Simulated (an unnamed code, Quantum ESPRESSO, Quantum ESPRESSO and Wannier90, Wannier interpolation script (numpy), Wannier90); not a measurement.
## Berry curvature and Hall response of HfCo

How large a transverse current does the Berry curvature of HfCo drive, and how does it follow the filling?

Program: Quantum ESPRESSO and Wannier90. Level of theory: PBE, plane waves, spinors with spin–orbit coupling; Wannier interpolation. Results are calculated unless marked as measured.

## 1. Starting point

The structure is cubic, space group Pm-3m (No. 221). The conventional cell has a = 3.164 Å, b = 3.164 Å, c = 3.164 Å, α = 90.00°, β = 90.00°, γ = 90.00°. Nearest to Hf lie 8 Co at 2.74 Å. Co has 8 Hf at 2.74 Å nearest. Farther neighbours are not listed.

The cell is taken from the Crystallography Open Database. 

## 2. Self-consistent run

Anomalous and spin Hall currents need spin–orbit coupling here, so the states are spinors from the start. The run fixes the density and the energy scale for the windows of the Wannier step. With the coupling on, the direction of the moments lowers the symmetry and decides which components may be finite.

Starting order: parallel moments, majority spin along (0.00, 0.00, 1.00).

File scf.in:

```
&control
  calculation = 'scf', prefix = 'w', outdir = './tmp', pseudo_dir = './pseudo'
/
&system
  ibrav = 0, nat = 2, ntyp = 2
  ecutwfc = 82
  occupations = 'smearing', smearing = 'fd', degauss = 0.003675
  nbnd = 55
  noncolin = .true., lspinorb = .true.
  starting_magnetization(2) = 0.176, angle1(2) = 0.0000, angle2(2) = 0.0000
/
&electrons
  conv_thr = 1e-09, mixing_beta = 0.7, mixing_mode = 'TF', electron_maxstep = 100
/
CELL_PARAMETERS angstrom
 3.16400000 0.00000000 0.00000000
 0.00000000 3.16400000 0.00000000
 0.00000000 0.00000000 3.16400000
ATOMIC_SPECIES
 Hf 1.0 Hf.upf
 Co 1.0 Co.upf
ATOMIC_POSITIONS crystal
 Hf 0.50000000 0.50000000 0.50000000
 Co 0.00000000 0.00000000 0.00000000
K_POINTS automatic
 7 7 7 0 0 0
```

Run with:

```console
> OMP_NUM_THREADS=1 mpirun -n 2 pw.x -nk 2 -in scf.in > scf.out
```

Output:

```text
[excerpt: banner, timings and solver notes left out]
Program PWSCF v.7.5 starts
     bravais-lattice index     =            0
     lattice parameter (alat)  =       5.9791  a.u.
     unit-cell volume          =     213.7500 (a.u.)^3
     number of atoms/cell      =            2
     number of atomic types    =            2
     number of electrons       =        29.00
     number of Kohn-Sham states=           55
     kinetic-energy cutoff     =      82.0000  Ry
     charge density cutoff     =     328.0000  Ry
     scf convergence threshold =      1.0E-09
     mixing beta               =       0.7000
     number of iterations used =            8  TF        mixing
     Exchange-correlation= PBE
                           (   1   4   3   4   0   0   0)
     Noncollinear calculation with spin-orbit
     celldm(1)=   5.979093  celldm(2)=   0.000000  celldm(3)=   0.000000
     celldm(4)=   0.000000  celldm(5)=   0.000000  celldm(6)=   0.000000
     crystal axes: (cart. coord. in units of alat)
               a(1) = (   1.000000   0.000000   0.000000 )
               a(2) = (   0.000000   1.000000   0.000000 )
               a(3) = (   0.000000   0.000000   1.000000 )
     reciprocal axes: (cart. coord. in units 2 pi/alat)
               b(1) = (  1.000000  0.000000  0.000000 )
               b(2) = (  0.000000  1.000000  0.000000 )
               b(3) = (  0.000000  0.000000  1.000000 )
     PseudoPot. # 1 for Hf read from file:
     ./pseudo/Hf.upf
     Pseudo is Norm-conserving + core correction, Zval = 12.0
     Generated using ONCVPSP code by D. R. Hamann
     PseudoPot. # 2 for Co read from file:
     ./pseudo/Co.upf
     Pseudo is Norm-conserving + core correction, Zval = 17.0
     Generated using ONCVPSP code by D. R. Hamann
     atomic species   valence    mass     pseudopotential
     Hf               12.00     1.00000     Hf( 1.00)
     Co               17.00     1.00000     Co( 1.00)
     16 Sym. Ops., with inversion, found
   Cartesian axes
     site n.     atom                  positions (alat units)
         1        Hf     tau(   1) = (   0.5000000   0.5000000   0.5000000  )
         2        Co     tau(   2) = (   0.0000000   0.0000000   0.0000000  )
     number of k points=    40  Fermi-Dirac smearing, width (Ry)=  0.0037
                       cart. coord. in units 2pi/alat
        k(    1) = (   0.0000000   0.0000000   0.0000000), wk =   0.0029155
        k(    2) = (   0.0000000   0.0000000   0.1428571), wk =   0.0058309
[... cut ...]
    15.3153  15.7532  16.2071  16.4989  16.7358  17.2133  17.4126  17.5945
    18.9884  19.1323  21.4366  21.5424  21.8091  21.8820  24.0388  24.0846
    26.3655  26.4030  26.8107  26.9555  30.3410  30.3793  31.0348  31.1259
    31.7158  31.7582  35.9439  35.9789  38.3796  38.5383  40.3688
          k = 0.2857 0.4286 0.2857 (  2686 PWs)   bands (ev):
   -78.4173 -77.5127 -44.6518 -44.6281 -42.7347 -42.4494 -41.1210 -40.6773
   -40.3894 -40.1616 -19.0603 -19.0497 -11.4994 -11.4742 -11.3524 -11.3516
    13.4020  13.5033  13.9910  14.1959  14.3332  14.6581  14.7723  14.8335
    14.9787  15.1397  15.1916  15.5070  16.3452  16.9543  17.3175  17.7145
    19.7443  19.7471  20.7100  20.8472  21.8171  21.8614  25.1390  25.1476
    25.6392  25.8138  28.9201  28.9240  29.1980  29.2169  30.7530  30.7733
    32.3542  32.3942  35.7549  35.8350  38.3059  38.3197  38.8829
          k = 0.4286 0.4286 0.2857 (  2666 PWs)   bands (ev):
   -78.4171 -77.5124 -44.6443 -44.6206 -42.7359 -42.4497 -41.1228 -40.6780
   -40.3892 -40.1634 -19.0833 -19.0722 -11.5476 -11.5092 -11.4040 -11.3917
    13.4256  13.6080  14.0773  14.3969  14.4483  14.5087  14.7728  14.8302
    15.1338  15.2777  15.4746  15.7943  16.1787  16.2994  17.1776  17.3361
    20.2525  20.3180  22.1841  22.2100  22.6425  22.6877  24.1468  24.3391
    25.1286  25.1413  26.9344  26.9484  30.1581  30.1678  31.1653  31.1912
    31.4949  31.5148  33.4930  33.5589  40.0829  40.1031  40.3458
     the Fermi energy is    17.1427 ev
!    total energy              =    -419.16157234 Ry
     estimated scf accuracy    <          3.5E-10 Ry
     smearing contrib. (-TS)   =      -0.00127376 Ry
     internal energy E=F+TS    =    -419.16029858 Ry
     The total energy is F=E-TS. E is the sum of the following terms:
     one-electron contribution =    -180.48566706 Ry
     hartree contribution      =     106.19541227 Ry
     xc contribution           =     -84.67346127 Ry
     ewald contribution        =    -260.19658251 Ry
     total magnetization       =    -0.00    -0.00     0.79 Bohr mag/cell
     absolute magnetization    =     1.06 Bohr mag/cell
     convergence has been achieved in  12 iterations
     XML data file, charge density, pseudopotentials, collected wavefunctions
     Called by init_run:
     Called by electrons:
     Called by c_bands:
     Called by *egterg:
     Called by h_psi:
                                        0.00s GPU  (     950 calls)
     General routines
     Parallel routines
=------------------------------------------------------------------------------=
   JOB DONE.
=------------------------------------------------------------------------------=
=------------------------------------------------------------------------------=
   JOB DONE.
=------------------------------------------------------------------------------=
```

Elapsed: 98 s, on 2 MPI ranks of Arm Neoverse V2, shared host.

Numbers from this step:

```
Fermi energy           : 17.14 eV
magnetization          : 0, 0, 0.79 μB
absolute magnetization : 1.06 μB
```

Spin moment in the sphere by atom:

```
atom  x (μB)  y (μB)  z (μB)   size
 Hf1   0.000   0.000  -0.050  0.050
 Co2   0.000   0.000   0.920  0.920
```

The run ends ferromagnetic, in the typed pattern.

## 3. Reference path

A path that lies mostly off the mesh serves as the test of the interpolation.

File bands.in:

```
&control
  calculation = 'bands', prefix = 'w', outdir = './tmp', pseudo_dir = './pseudo', verbosity = 'low'
/
&system
  ibrav = 0, nat = 2, ntyp = 2
  ecutwfc = 82
  occupations = 'smearing', smearing = 'fd', degauss = 0.003675
  nbnd = 55
  noncolin = .true., lspinorb = .true.
  starting_magnetization(2) = 0.176, angle1(2) = 0.0000, angle2(2) = 0.0000
/
&electrons
  conv_thr = 1e-09, mixing_beta = 0.7, mixing_mode = 'TF', electron_maxstep = 100, diago_full_acc = .true.
/
CELL_PARAMETERS angstrom
 3.16400000 0.00000000 0.00000000
 0.00000000 3.16400000 0.00000000
 0.00000000 0.00000000 3.16400000
ATOMIC_SPECIES
 Hf 1.0 Hf.upf
 Co 1.0 Co.upf
ATOMIC_POSITIONS crystal
 Hf 0.50000000 0.50000000 0.50000000
 Co 0.00000000 0.00000000 0.00000000
K_POINTS crystal_b
6
 0.00000000 0.00000000 0.00000000 10
 0.00000000 0.50000000 0.00000000 10
 0.50000000 0.50000000 0.00000000 10
 0.00000000 0.00000000 0.00000000 10
 0.50000000 0.50000000 0.50000000 10
 0.00000000 0.50000000 0.00000000 10
```

Run with:

```console
> OMP_NUM_THREADS=1 mpirun -n 2 pw.x -nk 2 -in bands.in > bands.out
```

Output:

```text
[excerpt: banner, timings and solver notes left out]
[banner, memory and clock lines left out]
     bravais-lattice index     =            0
     lattice parameter (alat)  =       5.9791  a.u.
     unit-cell volume          =     213.7500 (a.u.)^3
     number of atoms/cell      =            2
     number of atomic types    =            2
     number of electrons       =        29.00
     number of Kohn-Sham states=           55
     kinetic-energy cutoff     =      82.0000  Ry
     charge density cutoff     =     328.0000  Ry
     Exchange-correlation= PBE
[...]
Error in routine cdiaghg (181):
     S matrix not positive definite
 %%%%%%%%%%%%%%%%%%%%%%%%%%%%%%%%%%%%%%%%%%%%%%%%%%%%%%%%%%%%%%%%%%%%%%%%%%%%%%
     stopping ...
MPI_ABORT was invoked on rank 0 in communicator MPI_COMM_WORLD
  Errorcode: 181
NOTE: invoking MPI_ABORT causes Open MPI to kill all MPI processes.
You may or may not see output from other processes, depending on
exactly when Open MPI kills them.
"abort". This may have caused other processes in the application to be
terminated by signals sent by prterun (as reported here).
"abort". This may have caused other processes in the application to be
terminated by signals sent by prterun (as reported here).
```

It took 3.8 s on 2 MPI ranks.

The run ended with an error.

## 4. Non-self-consistent run

This interface needs every point of a uniform mesh, without symmetry, and many empty states for the outer window.

File nscf.in:

```
&control
  calculation = 'nscf', prefix = 'w', outdir = './tmp', pseudo_dir = './pseudo', verbosity = 'low'
/
&system
  ibrav = 0, nat = 2, ntyp = 2
  ecutwfc = 82
  occupations = 'smearing', smearing = 'fd', degauss = 0.003675
  nbnd = 90
  noncolin = .true., lspinorb = .true.
  starting_magnetization(2) = 0.176, angle1(2) = 0.0000, angle2(2) = 0.0000
  nosym = .true., noinv = .true.
/
&electrons
  conv_thr = 1e-09, mixing_beta = 0.7, mixing_mode = 'TF', electron_maxstep = 100, diago_full_acc = .true.
/
CELL_PARAMETERS angstrom
 3.16400000 0.00000000 0.00000000
 0.00000000 3.16400000 0.00000000
 0.00000000 0.00000000 3.16400000
ATOMIC_SPECIES
 Hf 1.0 Hf.upf
 Co 1.0 Co.upf
ATOMIC_POSITIONS crystal
 Hf 0.50000000 0.50000000 0.50000000
 Co 0.00000000 0.00000000 0.00000000
K_POINTS crystal
64
 0.0000000000 0.0000000000 0.0000000000 0.01562500
 0.0000000000 0.0000000000 0.2500000000 0.01562500
 0.0000000000 0.0000000000 0.5000000000 0.01562500
 ... (the rest of the uniform mesh)
```

Run with:

```console
> OMP_NUM_THREADS=1 mpirun -n 2 pw.x -nk 2 -in nscf.in > nscf.out
```

Output:

```text
[excerpt: banner, timings and solver notes left out]
[banner, memory and clock lines left out]
     bravais-lattice index     =            0
     lattice parameter (alat)  =       5.9791  a.u.
     unit-cell volume          =     213.7500 (a.u.)^3
     number of atoms/cell      =            2
     number of atomic types    =            2
     number of electrons       =        29.00
     number of Kohn-Sham states=           90
     kinetic-energy cutoff     =      82.0000  Ry
     charge density cutoff     =     328.0000  Ry
[...]
39.0849  39.1435  44.0073  44.0372  44.1036  44.1345  44.8183  44.8880
    46.2163  46.2511  46.5307  46.5644  46.9814  47.0029  48.6928  48.7344
    52.5482  52.5567  52.5856  52.5942  56.1580  56.2065  56.3242  56.3743
    58.6541  58.7416  59.1122  59.1206  59.2746  59.2874  61.0439  61.0833
    62.0417  62.0671
     the Fermi energy is    17.1411 ev
     (compare with:    17.1427 eV, computed in scf)
     XML data file, pseudopotentials, collected wavefunctions
                                        0.00s GPU  (    1196 calls)
                                        0.00s GPU  (    1196 calls)
```

Elapsed: 3.4 min, on 2 MPI ranks; 6.8 min of CPU time.

## 5. The interface to Wannier90

Overlaps between neighbouring points give spreads and the position operator; the spin matrices serve the spin current.

File pw2wan.in:

```
&inputpp
  outdir = './tmp', prefix = 'w', seedname = 'w'
  write_mmn = .true., write_amn = .true., write_spn = .true., spn_formatted = .true.
/
```

Run with:

```console
> OMP_NUM_THREADS=1 mpirun -n 2 pw2wannier90.x -in pw2wan.in > pw2wannier90.out
```

Output:

```text
[excerpt: banner, timings and solver notes left out]
[banner, memory and clock lines left out]
     Reading nscf_save data
     ./tmp/w.save/
     IMPORTANT: XC functional enforced from input :
     Exchange-correlation= PBE
                           (   1   4   3   4   0   0   0)
     Any further DFT definition will be discarded
     Please, verify this is what you really want
     Reading collected, re-writing distributed wavefunctions
      Spin CASE ( non-collinear )
  Wannier mode is: standalone
  -----------------
  *** Reading nnkp
  -----------------
[...]
0.500000    0.500000    0.500000  1  1  1    1.000000
[... cut ...]
  *** Compute  A projections
  Number of local k points =       64
  AMN calculated
  ---------------
  *** Compute  M
  ---------------
  Number of local k points =       64
  MMN calculated
  ------------------
  *** Compute  Spin
  ------------------
  Number of local k points =       64
  SPIN calculated
  *** Orbital terms are not computed
  *** SHC terms are not computed
  ----------------
  *** Write bands
  ----------------
  *** Plot info is not printed
  *** Parity info is not printed
  ------------
  *** Stop pp
  ------------
     Internal routines:
     Internal routines:
```

Run time: 40 s. Hardware: 2 MPI ranks.

## 6. Wannier90

The subspace is chosen for smoothness across the zone with the frozen states kept; with no localisation steps the functions are the projections of the trial orbitals on that subspace.

File w.win:

```
num_wann = 36
num_bands = 74
exclude_bands = 1-16
dis_win_max = 58.45
dis_froz_max = 20.14
dis_num_iter = 100
dis_conv_tol = 1e-7
dis_mix_ratio = 0.8
num_iter = 0
conv_tol = 1e-6
conv_window = 4
num_print_cycles = 50
guiding_centres = true
spinors = true
spn_formatted = true
write_u_matrices = true
begin projections
f=0.500000,0.500000,0.500000:s;p;d
f=0.000000,0.000000,0.000000:s;p;d
end projections
begin unit_cell_cart
ang
 3.16400000 0.00000000 0.00000000
 0.00000000 3.16400000 0.00000000
 0.00000000 0.00000000 3.16400000
end unit_cell_cart
begin atoms_frac
Hf 0.50000000 0.50000000 0.50000000
Co 0.00000000 0.00000000 0.00000000
end atoms_frac
mp_grid = 4 4 4
begin kpoints
 0.0000000000 0.0000000000 0.0000000000
 0.0000000000 0.0000000000 0.2500000000
 0.0000000000 0.0000000000 0.5000000000
 ... (the rest of the uniform mesh)
end kpoints
```

Run with:

```console
> OMP_NUM_THREADS=1 mpirun -n 2 wannier90.x w > wannier90.out
```

Output:

```text
[excerpt: banners, tables of k-points and intermediate centres left out]
                                    SYSTEM
                                    ------
                              Lattice Vectors (Ang)
                    a_1     3.164000   0.000000   0.000000
                    a_2     0.000000   3.164000   0.000000
                    a_3     0.000000   0.000000   3.164000
                   Unit Cell Volume:      31.67447  (Ang^3)
                        Reciprocal-Space Vectors (Ang^-1)
                    b_1     1.985836   0.000000   0.000000
                    b_2     0.000000   1.985836   0.000000
                    b_3     0.000000   0.000000   1.985836
 *----------------------------------------------------------------------------*
 |   Site       Fractional Coordinate          Cartesian Coordinate (Ang)     |
 +----------------------------------------------------------------------------+
 | hf   1   0.50000   0.50000   0.50000   |    1.58200   1.58200   1.58200    |
 | co   1   0.00000   0.00000   0.00000   |    0.00000   0.00000   0.00000    |
 *----------------------------------------------------------------------------*
                                ------------
                                K-POINT GRID
                                ------------
             Grid size =  4 x  4 x  4      Total points =   64
 *---------------------------------- MAIN ------------------------------------*
 |  Number of Wannier Functions               :                36             |
 |  Number of Objective Wannier Functions     :                36             |
 |  Number of input Bloch states              :                74             |
[... cut ...]
  WF centre and spread    4  (  1.582000,  1.582000,  1.582000 )     2.39308343
  WF centre and spread    5  (  1.582000,  1.582000,  1.582000 )     2.40098264
  WF centre and spread    6  (  1.582000,  1.582000,  1.582000 )     2.39307585
  WF centre and spread    7  (  1.582000,  1.582000,  1.582000 )     2.40098264
  WF centre and spread    8  (  1.582000,  1.582000,  1.582000 )     2.39307585
  WF centre and spread    9  (  1.582000,  1.582000,  1.582000 )     1.27735079
  WF centre and spread   10  (  1.582000,  1.582000,  1.582000 )     1.27626429
  WF centre and spread   11  (  1.582000,  1.582000,  1.582000 )     1.19893232
  WF centre and spread   12  (  1.582000,  1.582000,  1.582000 )     1.19383117
  WF centre and spread   13  (  1.582000,  1.582000,  1.582000 )     1.19893231
  WF centre and spread   14  (  1.582000,  1.582000,  1.582000 )     1.19383117
  WF centre and spread   15  (  1.582000,  1.582000,  1.582000 )     1.27692233
  WF centre and spread   16  (  1.582000,  1.582000,  1.582000 )     1.27628627
  WF centre and spread   17  (  1.582000,  1.582000,  1.582000 )     1.19955728
  WF centre and spread   18  (  1.582000,  1.582000,  1.582000 )     1.19373865
  WF centre and spread   19  ( -0.000000, -0.000000, -0.000000 )     1.62517122
  WF centre and spread   20  (  0.000000, -0.000000, -0.000000 )     1.65415204
  WF centre and spread   21  ( -0.000000,  0.000000,  0.000000 )     1.66055501
  WF centre and spread   22  ( -0.000000, -0.000000,  0.000000 )     1.67949549
  WF centre and spread   23  (  0.000000, -0.000000, -0.000000 )     1.65712251
  WF centre and spread   24  (  0.000000,  0.000000,  0.000000 )     1.67950424
  WF centre and spread   25  ( -0.000000,  0.000000, -0.000000 )     1.65712251
  WF centre and spread   26  (  0.000000,  0.000000, -0.000000 )     1.67950424
  WF centre and spread   27  (  0.000000, -0.000000,  0.000000 )     0.51895875
  WF centre and spread   28  (  0.000000,  0.000000,  0.000000 )     0.54567921
  WF centre and spread   29  (  0.000000,  0.000000,  0.000000 )     0.59265640
  WF centre and spread   30  ( -0.000000,  0.000000,  0.000000 )     0.59616910
  WF centre and spread   31  (  0.000000,  0.000000,  0.000000 )     0.59265640
  WF centre and spread   32  (  0.000000, -0.000000, -0.000000 )     0.59616910
  WF centre and spread   33  (  0.000000,  0.000000,  0.000000 )     0.51919462
  WF centre and spread   34  (  0.000000,  0.000000,  0.000000 )     0.54568252
  WF centre and spread   35  (  0.000000, -0.000000,  0.000000 )     0.59246098
  WF centre and spread   36  (  0.000000,  0.000000,  0.000000 )     0.59618370
  Sum of centres and spreads ( 28.476000, 28.476000, 28.476000 )    50.24965102
         Spreads (Ang^2)       Omega I      =    28.518955845
        ================       Omega D      =     0.000706564
                               Omega OD     =    21.729988609
    Final Spread (Ang^2)       Omega Total  =    50.249651018
 Writing checkpoint file w.chk... done
 *---------------------------------------------------------------------------*
 |                               PLOTTING                                    |
 *---------------------------------------------------------------------------*
 *===========================================================================*
 *===========================================================================*
 All done: wannier90 exiting
```

Numbers from this step:

```
gauge-invariant spread : 28.52 Å²
diagonal spread        : 7.07e-4 Å²
off-diagonal spread    : 21.73 Å²
total spread           : 50.25 Å²
```

[end of part 1 of 2]

[Logs and program files are shortened in this print: banners, set-up blocks, solver, clock and traceback lines can be left out without a mark of their own.]

[Logs are printed without paths, hosts, clocks, repeated set-up lines and the standing remarks that a program may print on its own settings, such as how far it seeks lower states.]

[Hosts, paths, dates, database ids (printed as entryN), source tags and the programs' standing remarks are cut or masked in the printed files.]

[Where a cell is said to come from a database of computed structures, the database is the Materials Project.]

[Lattice constants of own cells that a recipe calls measured were typed without a cited source.]
